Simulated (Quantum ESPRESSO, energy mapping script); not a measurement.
## Spin model of CrB2 from collinear orders (isotropic strain to volume × 0.94)

Wanted: the magnetic order of CrB2, its couplings and an estimate of its ordering temperature, by PBE, QE, GBRV.

Method: PBE; plane waves, collinear spin, no spin–orbit coupling, in Quantum ESPRESSO 7.5.

Most raw output is cut from this account.

## 1. Starting point

Symmetry: P6/mmm, No. 191, hexagonal system. The conventional cell has a = 2.909 Å, b = 2.909 Å, c = 3.007 Å, α = 90.00°, β = 90.00°, γ = 120.00°. Nearest to Cr lie 12 B at 2.25 Å. Nearest to B lie 3 B at 1.68 Å and 6 Cr at 2.25 Å. Farther neighbours are not listed.

As a file:

```cif
data_structure
_symmetry_space_group_name_H-M 'P6/mmm'
_symmetry_Int_Tables_number 191
_cell_length_a 2.9094
_cell_length_b 2.9094
_cell_length_c 3.0073
_cell_angle_alpha 90.000
_cell_angle_beta 90.000
_cell_angle_gamma 120.000
_cell_volume 22.04
loop_
_atom_site_label
_atom_site_type_symbol
_atom_site_symmetry_multiplicity
_atom_site_Wyckoff_symbol
_atom_site_fract_x
_atom_site_fract_y
_atom_site_fract_z
_atom_site_occupancy
Cr1 Cr 1 a 0.00000 0.00000 0.00000 1
B1 B 2 d 0.33333 0.66667 0.50000 1
```

This cell differs from the given one by: isotropic strain to volume × 0.94. Atoms follow the cell and are not relaxed.

No correction acts on the open shell here, which makes this the cheap baseline. These runs use Quantum ESPRESSO.

## 2. Run 1 (parallel; cell A, 6 atoms)

Each cell gets its own parallel run on the same mesh, so that most of the mesh error cancels in the differences.

The potential files are GBRV's for PBE; pw.x takes the functional from them.

pw.in reads:

```
&control
  calculation = 'scf'
  prefix = 'pw'
  outdir = './tmp/'
  pseudo_dir = './pseudo/'
  verbosity = 'low'
/
&system
  ibrav = 0
  nat = 6
  ntyp = 2
  ecutwfc = 45
  ecutrho = 360
  nbnd = 34
  occupations = 'smearing'
  smearing = 'fd'
  degauss = 0.00734986
  nspin = 2
  starting_magnetization(1) = 0.1786
/
&electrons
  conv_thr = 1.5e-08
  electron_maxstep = 120
  mixing_beta = 0.3
  mixing_mode = 'plain'
/
ATOMIC_SPECIES
  Cr 51.9961 Cr.upf
  B 10.8100 B.upf
CELL_PARAMETERS angstrom
  2.90937074 0.00000000 0.00000000
  1.45468537 -2.51958897 -3.00732935
  1.45468537 2.51958897 -3.00732935
ATOMIC_POSITIONS crystal
  Cr 0.00000000 0.00000000 0.00000000
  Cr 0.50000000 0.50000000 0.50000000
  B 0.25000000 0.41666667 0.08333333
  B 0.75000000 0.91666667 0.58333333
  B 0.75000000 0.58333333 0.91666667
  B 0.25000000 0.08333333 0.41666667
K_POINTS automatic
  12 12 12 0 0 0
```

On the command line:

```
$ OMP_NUM_THREADS=1 mpirun -n 8 pw.x -nk 8 -in pw.in > pw.out
```

It took 2.6 min on 8 MPI ranks of Arm Neoverse N1, shared host; peak memory 1.1 GiB.

Spin moment in the sphere by atom:

```csv
atom,spin moment in the sphere (μB)
Cr1,0.851
Cr2,0.851
B3,-0.004
B4,-0.004
B5,-0.004
B6,-0.004
```

The run ends ferromagnetic.

## 3. Compensated +− start in cell A (6 atoms)

This order reverses 4 of the 6 neighbours at 2.91 Å, 2 of the 2 neighbours at 3.01 Å and 4 of the 12 neighbours at 4.18 Å, counted for an average magnetic atom.

pw.in: that of step 2 with these lines changed.

```diff
@@ -10,6 +10,6 @@
   nat = 6
-  ntyp = 2
+  ntyp = 3
   ecutwfc = 45
   ecutrho = 360
-  nbnd = 34
+  nbnd = 31
   occupations = 'smearing'
@@ -19,2 +19,3 @@
   starting_magnetization(1) = 0.1786
+  starting_magnetization(2) = -0.1786
 /
@@ -27,3 +28,4 @@
 ATOMIC_SPECIES
-  Cr 51.9961 Cr.upf
+  Cr1 51.9961 Cr.upf
+  Cr2 51.9961 Cr.upf
   B 10.8100 B.upf
@@ -34,4 +36,4 @@
 ATOMIC_POSITIONS crystal
-  Cr 0.00000000 0.00000000 0.00000000
-  Cr 0.50000000 0.50000000 0.50000000
+  Cr1 0.00000000 0.00000000 0.00000000
+  Cr2 0.50000000 0.50000000 0.50000000
   B 0.25000000 0.41666667 0.08333333
```

Wall time 2.6 min (8 MPI ranks); peak memory 1.1 GiB.

Spin moment in the sphere by atom:

```csv
atom,spin moment in the sphere (μB)
Cr1,0.950
Cr2,-0.950
B3,0.000
B4,0.000
B5,0.000
B6,0.000
```

The run ends antiferromagnetic, 16.52 meV a magnetic atom above the parallel order of its cell (energies taken at zero occupation width, not the printed F).

## 4. Parallel start in cell B (6 atoms)

The parallel order again, as the reference for this cell.

This run holds the same structure in another cell (b 4.184 → 2.909 Å, c 4.184 → 6.015 Å, α 74.0 → 90.0°, β 69.7 → 90.0°, γ 69.7 → 120.0°).

pw.in reads:

```
&control
  calculation = 'scf'
  prefix = 'pw'
  outdir = './tmp/'
  pseudo_dir = './pseudo/'
  verbosity = 'low'
/
&system
  ibrav = 0
  nat = 6
  ntyp = 2
  ecutwfc = 45
  ecutrho = 360
  nbnd = 34
  occupations = 'smearing'
  smearing = 'fd'
  degauss = 0.00734986
  nspin = 2
  starting_magnetization(1) = 0.1786
/
&electrons
  conv_thr = 1.5e-08
  electron_maxstep = 120
  mixing_beta = 0.3
  mixing_mode = 'plain'
/
ATOMIC_SPECIES
  Cr 51.9961 Cr.upf
  B 10.8100 B.upf
CELL_PARAMETERS angstrom
  2.90937074 0.00000000 0.00000000
  -1.45468537 2.51958897 0.00000000
  0.00000000 0.00000000 6.01465871
ATOMIC_POSITIONS crystal
  Cr 0.00000000 0.00000000 0.00000000
  Cr 0.00000000 0.00000000 0.50000000
  B 0.33333333 0.66666667 0.25000000
  B 0.33333333 0.66666667 0.75000000
  B 0.66666667 0.33333333 0.25000000
  B 0.66666667 0.33333333 0.75000000
K_POINTS automatic
  13 13 6 0 0 0
```

It took 54 s on 8 MPI ranks; peak memory 0.8 GiB; 7 min of CPU time.

The run ends ferromagnetic. For each magnetic atom its energy differs from the parallel run of the first cell by -0.35 meV, an error that one common reference would have brought in.

## 5. Order 4: compensated +−, cell B of 6 atoms

This order reverses 0 of the 6 neighbours at 2.91 Å, 2 of the 2 neighbours at 3.01 Å and 12 of the 12 neighbours at 4.18 Å, counted for an average magnetic atom.

pw.in: that of step 4 with these lines changed.

```diff
@@ -10,6 +10,6 @@
   nat = 6
-  ntyp = 2
+  ntyp = 3
   ecutwfc = 45
   ecutrho = 360
-  nbnd = 34
+  nbnd = 31
   occupations = 'smearing'
@@ -19,2 +19,3 @@
   starting_magnetization(1) = 0.1786
+  starting_magnetization(2) = -0.1786
 /
@@ -27,3 +28,4 @@
 ATOMIC_SPECIES
-  Cr 51.9961 Cr.upf
+  Cr1 51.9961 Cr.upf
+  Cr2 51.9961 Cr.upf
   B 10.8100 B.upf
@@ -34,4 +36,4 @@
 ATOMIC_POSITIONS crystal
-  Cr 0.00000000 0.00000000 0.00000000
-  Cr 0.00000000 0.00000000 0.50000000
+  Cr1 0.00000000 0.00000000 0.00000000
+  Cr2 0.00000000 0.00000000 0.50000000
   B 0.33333333 0.66666667 0.25000000
```

The job ended after 53 s (8 MPI ranks; peak memory 0.81 GiB; 6.8 min of CPU time).

The run ends antiferromagnetic, 31.59 meV a magnetic atom above the parallel order of its cell (energies taken at zero occupation width, not the printed F).

## 6. Order 5: parallel, cell C of 6 atoms

This run holds the same structure in another cell (b 2.909 → 3.007 Å, c 6.015 → 5.039 Å, γ 120.0 → 90.0°).

pw.in reads:

```
&control
  calculation = 'scf'
  prefix = 'pw'
  outdir = './tmp/'
  pseudo_dir = './pseudo/'
  verbosity = 'low'
/
&system
  ibrav = 0
  nat = 6
  ntyp = 2
  ecutwfc = 45
  ecutrho = 360
  nbnd = 34
  occupations = 'smearing'
  smearing = 'fd'
  degauss = 0.00734986
  nspin = 2
  starting_magnetization(1) = 0.1786
/
&electrons
  conv_thr = 1.5e-08
  electron_maxstep = 120
  mixing_beta = 0.3
  mixing_mode = 'plain'
/
ATOMIC_SPECIES
  Cr 51.9961 Cr.upf
  B 10.8100 B.upf
CELL_PARAMETERS angstrom
  -2.90937074 0.00000000 0.00000000
  0.00000000 0.00000000 -3.00732935
  0.00000000 -5.03917794 0.00000000
ATOMIC_POSITIONS crystal
  Cr 0.50000000 0.00000000 0.50000000
  Cr 0.00000000 0.00000000 0.00000000
  B 0.50000000 0.50000000 0.16666667
  B 0.00000000 0.50000000 0.66666667
  B 0.00000000 0.50000000 0.33333333
  B 0.50000000 0.50000000 0.83333333
K_POINTS automatic
  11 11 7 0 0 0
```

The job ended after 77 s (8 MPI ranks; peak memory 0.85 GiB).

The run ends ferromagnetic. For each magnetic atom its energy differs from the parallel run of the first cell by -0.56 meV, an error that one common reference would have brought in.

## 7. Run 6 (compensated +−; cell C, 6 atoms)

This order reverses 4 of the 6 neighbours at 2.91 Å, 0 of the 2 neighbours at 3.01 Å and 8 of the 12 neighbours at 4.18 Å, counted for an average magnetic atom.

pw.in: that of step 6 with these lines changed.

```diff
@@ -10,6 +10,6 @@
   nat = 6
-  ntyp = 2
+  ntyp = 3
   ecutwfc = 45
   ecutrho = 360
-  nbnd = 34
+  nbnd = 31
   occupations = 'smearing'
@@ -19,2 +19,3 @@
   starting_magnetization(1) = 0.1786
+  starting_magnetization(2) = -0.1786
 /
@@ -27,3 +28,4 @@
 ATOMIC_SPECIES
-  Cr 51.9961 Cr.upf
+  Cr1 51.9961 Cr.upf
+  Cr2 51.9961 Cr.upf
   B 10.8100 B.upf
@@ -34,4 +36,4 @@
 ATOMIC_POSITIONS crystal
-  Cr 0.50000000 0.00000000 0.50000000
-  Cr 0.00000000 0.00000000 0.00000000
+  Cr1 0.50000000 0.00000000 0.50000000
+  Cr2 0.00000000 0.00000000 0.00000000
   B 0.50000000 0.50000000 0.16666667
```

The job ended after 74 s (8 MPI ranks; peak memory 0.86 GiB).

The run ends antiferromagnetic, 38.07 meV a magnetic atom below the parallel order of its cell (energies taken at zero occupation width, not the printed F).

## 8. Parallel start in cell D (9 atoms)

pw.in reads:

```
&control
  calculation = 'scf'
  prefix = 'pw'
  outdir = './tmp/'
  pseudo_dir = './pseudo/'
  verbosity = 'low'
/
&system
  ibrav = 0
  nat = 9
  ntyp = 2
  ecutwfc = 45
  ecutrho = 360
  nbnd = 49
  occupations = 'smearing'
  smearing = 'fd'
  degauss = 0.00734986
  nspin = 2
  starting_magnetization(1) = 0.1786
/
&electrons
  conv_thr = 2.2e-08
  electron_maxstep = 120
  mixing_beta = 0.3
  mixing_mode = 'plain'
/
ATOMIC_SPECIES
  Cr 51.9961 Cr.upf
  B 10.8100 B.upf
CELL_PARAMETERS angstrom
  1.45468537 -2.51958897 -3.00732935
  -2.90937074 0.00000000 -3.00732935
  1.45468537 2.51958897 -3.00732935
ATOMIC_POSITIONS crystal
  Cr 0.66666667 0.66666667 0.66666667
  Cr 0.33333333 0.33333333 0.33333333
  Cr 0.00000000 0.00000000 0.00000000
  B 0.16666667 0.50000000 0.83333333
  B 0.83333333 0.16666667 0.50000000
  B 0.50000000 0.83333333 0.16666667
  B 0.50000000 0.16666667 0.83333333
  B 0.16666667 0.83333333 0.50000000
  B 0.83333333 0.50000000 0.16666667
K_POINTS automatic
  8 8 8 0 0 0
```

It took 1.7 min on 8 MPI ranks; peak memory 1 GiB.

The run ends ferromagnetic. For each magnetic atom its energy differs from the parallel run of the first cell by -0.32 meV, an error that one common reference would have brought in.

## 9. Order 8: uncompensated ++−, cell D of 9 atoms

This order reverses 4 of the 6 neighbours at 2.91 Å, 1.33 of the 2 neighbours at 3.01 Å and 4 of the 12 neighbours at 4.18 Å, counted for an average magnetic atom.

pw.in: that of step 8 with these lines changed.

```diff
@@ -10,6 +10,6 @@
   nat = 9
-  ntyp = 2
+  ntyp = 3
   ecutwfc = 45
   ecutrho = 360
-  nbnd = 49
+  nbnd = 46
   occupations = 'smearing'
@@ -19,2 +19,3 @@
   starting_magnetization(1) = 0.1786
+  starting_magnetization(2) = -0.1786
 /
@@ -27,3 +28,4 @@
 ATOMIC_SPECIES
-  Cr 51.9961 Cr.upf
+  Cr1 51.9961 Cr.upf
+  Cr2 51.9961 Cr.upf
   B 10.8100 B.upf
@@ -34,5 +36,5 @@
 ATOMIC_POSITIONS crystal
-  Cr 0.66666667 0.66666667 0.66666667
-  Cr 0.33333333 0.33333333 0.33333333
-  Cr 0.00000000 0.00000000 0.00000000
+  Cr1 0.66666667 0.66666667 0.66666667
+  Cr1 0.33333333 0.33333333 0.33333333
+  Cr2 0.00000000 0.00000000 0.00000000
   B 0.16666667 0.50000000 0.83333333
```

Wall time 2.1 min (8 MPI ranks); peak memory 1 GiB.

The run ends ferrimagnetic, 11.56 meV a magnetic atom above the parallel order of its cell (energies taken at zero occupation width, not the printed F).

## 10. Order 9: parallel, cell E of 9 atoms

A new cell needs its own zero of energy.

This run holds the same structure in another cell (a 4.184 → 2.909 Å, b 4.184 → 2.909 Å, c 4.184 → 9.022 Å, α 74.0 → 90.0°, β 74.0 → 90.0°, γ 74.0 → 120.0°).

pw.in reads:

```
&control
  calculation = 'scf'
  prefix = 'pw'
  outdir = './tmp/'
  pseudo_dir = './pseudo/'
  verbosity = 'low'
/
&system
  ibrav = 0
  nat = 9
  ntyp = 2
  ecutwfc = 45
  ecutrho = 360
  nbnd = 49
  occupations = 'smearing'
  smearing = 'fd'
  degauss = 0.00734986
  nspin = 2
  starting_magnetization(1) = 0.1786
/
&electrons
  conv_thr = 2.2e-08
  electron_maxstep = 120
  mixing_beta = 0.3
  mixing_mode = 'plain'
/
ATOMIC_SPECIES
  Cr 51.9961 Cr.upf
  B 10.8100 B.upf
CELL_PARAMETERS angstrom
  2.90937074 0.00000000 0.00000000
  -1.45468537 2.51958897 0.00000000
  0.00000000 0.00000000 9.02198806
ATOMIC_POSITIONS crystal
  Cr 0.00000000 0.00000000 0.00000000
  Cr 0.00000000 0.00000000 0.33333333
  Cr 0.00000000 0.00000000 0.66666667
  B 0.33333333 0.66666667 0.16666667
  B 0.33333333 0.66666667 0.50000000
  B 0.33333333 0.66666667 0.83333333
  B 0.66666667 0.33333333 0.16666667
  B 0.66666667 0.33333333 0.50000000
  B 0.66666667 0.33333333 0.83333333
K_POINTS automatic
  13 13 4 0 0 0
```

Elapsed: 1.7 min, on 8 MPI ranks; peak memory 1.1 GiB.

The run ends ferromagnetic. For each magnetic atom its energy differs from the parallel run of the first cell by -0.35 meV, an error that one common reference would have brought in.

## 11. Uncompensated ++− start in cell E (9 atoms)

This order reverses 0 of the 6 neighbours at 2.91 Å, 1.33 of the 2 neighbours at 3.01 Å and 8 of the 12 neighbours at 4.18 Å, counted for an average magnetic atom.

pw.in: that of step 10 with these lines changed.

```diff
@@ -10,6 +10,6 @@
   nat = 9
-  ntyp = 2
+  ntyp = 3
   ecutwfc = 45
   ecutrho = 360
-  nbnd = 49
+  nbnd = 46
   occupations = 'smearing'
@@ -19,2 +19,3 @@
   starting_magnetization(1) = 0.1786
+  starting_magnetization(2) = -0.1786
 /
@@ -27,3 +28,4 @@
 ATOMIC_SPECIES
-  Cr 51.9961 Cr.upf
+  Cr1 51.9961 Cr.upf
+  Cr2 51.9961 Cr.upf
   B 10.8100 B.upf
@@ -34,5 +36,5 @@
 ATOMIC_POSITIONS crystal
-  Cr 0.00000000 0.00000000 0.00000000
-  Cr 0.00000000 0.00000000 0.33333333
-  Cr 0.00000000 0.00000000 0.66666667
+  Cr1 0.00000000 0.00000000 0.00000000
+  Cr1 0.00000000 0.00000000 0.33333333
+  Cr2 0.00000000 0.00000000 0.66666667
   B 0.33333333 0.66666667 0.16666667
```

It took 2.1 min on 8 MPI ranks; peak memory 1.1 GiB; 16 min of CPU time.

The run ends ferrimagnetic, 18.02 meV a magnetic atom above the parallel order of its cell (energies taken at zero occupation width, not the printed F).

## 12. The fit

Each energy difference is a sum of couplings weighted by the pairs that the order reverses. A few near shells are fitted to the differences by least squares. Energies are those extrapolated to zero occupation width, not the free energies F.

The orders side by side; each is measured from the parallel order in the same cell and on the same mesh:

```csv
order,atoms,energy (meV a magnetic atom),moments (μB),moments kept as typed,"opposed neighbours at 2.91, 3.01, 4.18 Å"
parallel in cell A,6,0.00,0.85,yes,"0, 0, 0"
compensated +− in cell A,6,16.52,0.95,yes,"4, 2, 4"
parallel in cell B,6,0.00,0.87,yes,"0, 0, 0"
compensated +− in cell B,6,31.59,0.93,yes,"0, 2, 12"
parallel in cell C,6,0.00,0.85,yes,"0, 0, 0"
compensated +− in cell C,6,-38.07,1.05,yes,"4, 0, 8"
parallel in cell D,9,0.00,0.85,yes,"0, 0, 0"
uncompensated ++− in cell D,9,11.56,0.73 to 0.90,yes,"4, 1.33, 4"
parallel in cell E,9,0.00,0.87,yes,"0, 0, 0"
uncompensated ++− in cell E,9,18.02,0.81 to 1.15,yes,"0, 1.33, 8"
```

Couplings from the energies, with E = −Σ J e·e over ordered pairs:

```csv
pair,distance (Å),neighbours,J (meV)
Cr–Cr,2.91,6,-1.83
Cr–Cr,3.01,2,12.1
Cr–Cr,4.18,12,-0.763
Cr–Cr,5.04,6,-1.40
```

Adding the shell at 6.01 Å gives -1.5, 12, -0.72, -1.8 and -1.1 meV and a mean-field temperature of 245 K, an exact solve that tests nothing.

Limits of this fit: moments change by up to 33 % between orders; near shells that these orders cannot separate enter the values.

In mean field these couplings order at 261 K, at q = (0.00, 0.50, 0.00) in fractions of the conventional cell's reciprocal vectors, and give a Curie–Weiss temperature of -33.3 K.

## 13. Monte Carlo

Mean field ignores fluctuations and overstates the ordering temperature, so the model is also sampled. The heat capacity peaks where order sets in.

Classical unit spins with these couplings on 8×8×4 copies of a cell that holds the lowest order (512 spins), heat-bath sweeps, cooled from random directions, 1412 sweeps to settle and 4238 measured at each temperature, averaged over 8 runs.

```csv
T (K),order along the lowest pattern,net moment,heat capacity (k_B a spin)
31.3,0.23,0.01,1.04
53.6,0.25,0.02,1.08
87.0,0.31,0.02,1.24
109,0.33,0.02,1.42
131,0.27,0.03,1.71
165,0.15,0.03,1.12
187,0.12,0.03,0.84
209,0.10,0.03,0.68
232,0.09,0.03,0.53
265,0.08,0.03,0.42
287,0.07,0.03,0.36
```

The smoothed heat capacity peaks at 130 K. The order column follows one pattern alone; equivalent domains or another pattern share the rest.

## 14. Beside the first set of runs

The first set of orders, under PBE, QE, GBRV, isotropic strain to volume × 1, took 2.3 h of CPU time summed over its finished orders (seed run apart), these 2.2 h.

```csv
quantity,this set,first set
"J at 2.91 Å (2.97 Å in the first set), meV",-1.83,-0.358
"J at 3.01 Å (3.07 Å in the first set), meV",12.1,10.4
"J at 4.18 Å (4.27 Å in the first set), meV",-0.763,-0.897
"J at 5.04 Å (5.14 Å in the first set), meV",-1.40,-3.58
```

The coupling that led in the first set goes from 10.4 to 12.1 meV.

## 15. What came out

| Item | Value |
| --- | --- |
| lowest order tried | compensated +− in cell C |
| largest fitted value (a combination of shells), Cr–Cr at 3.01 Å | 12.1 meV |
| ordering temperature, mean field | 261 K |
| heat-capacity peak, Monte Carlo | 130 K |

**Reading.** Of the orders tried, CrB2 (isotropic strain to volume × 0.94) prefers the order “compensated +− in cell C” under PBE, QE, GBRV, with 4 of 6 neighbours at 2.91 Å, 0 of 2 neighbours at 3.01 Å and 8 of 12 neighbours at 4.18 Å opposed, and the heat capacity of the fitted model peaks near 130 K (Monte Carlo, classical spins). The largest fitted coupling is the Cr–Cr pair at 3.01 Å, ferromagnetic at 12 meV. The orders also reverse pairs at 5.82 Å, which are not fitted, so the fitted values hold their part too. With 5 differences for 4 couplings the fit misses by 2.1 meV at most, which is not small: farther shells, terms beyond the Heisenberg form or the mesh can cause that. In the fitted orders moments change by up to 33 % against the parallel run of the same cell, so a model of fixed spins is doubtful here. Every order is gapless on its mesh at this level. In a metal exchange reaches farther, and a short model of fixed moments is less apt. Monte Carlo puts the peak at 0.50 of the mean-field temperature, low enough to point to frustration or weakly coupled layers or chains. In tests on simple cubic and body-centred models such peaks lay 5 to 6 % under the bulk value. On cooling, the order along the one computed pattern stays at or under 0.39: the model settles in an equivalent domain, a degenerate mixture or another order.

[Logs and program files are shortened in this print: banners, set-up blocks, solver, clock and traceback lines can be left out without a mark of their own.]

[Logs are printed without paths, hosts, clocks, repeated set-up lines and the standing remarks that a program may print on its own settings, such as how far it seeks lower states.]

[Hosts, paths, dates, database ids (printed as entryN), source tags and the programs' standing remarks are cut or masked in the printed files.]

[Where a cell is said to come from a database of computed structures, the database is the Materials Project.]
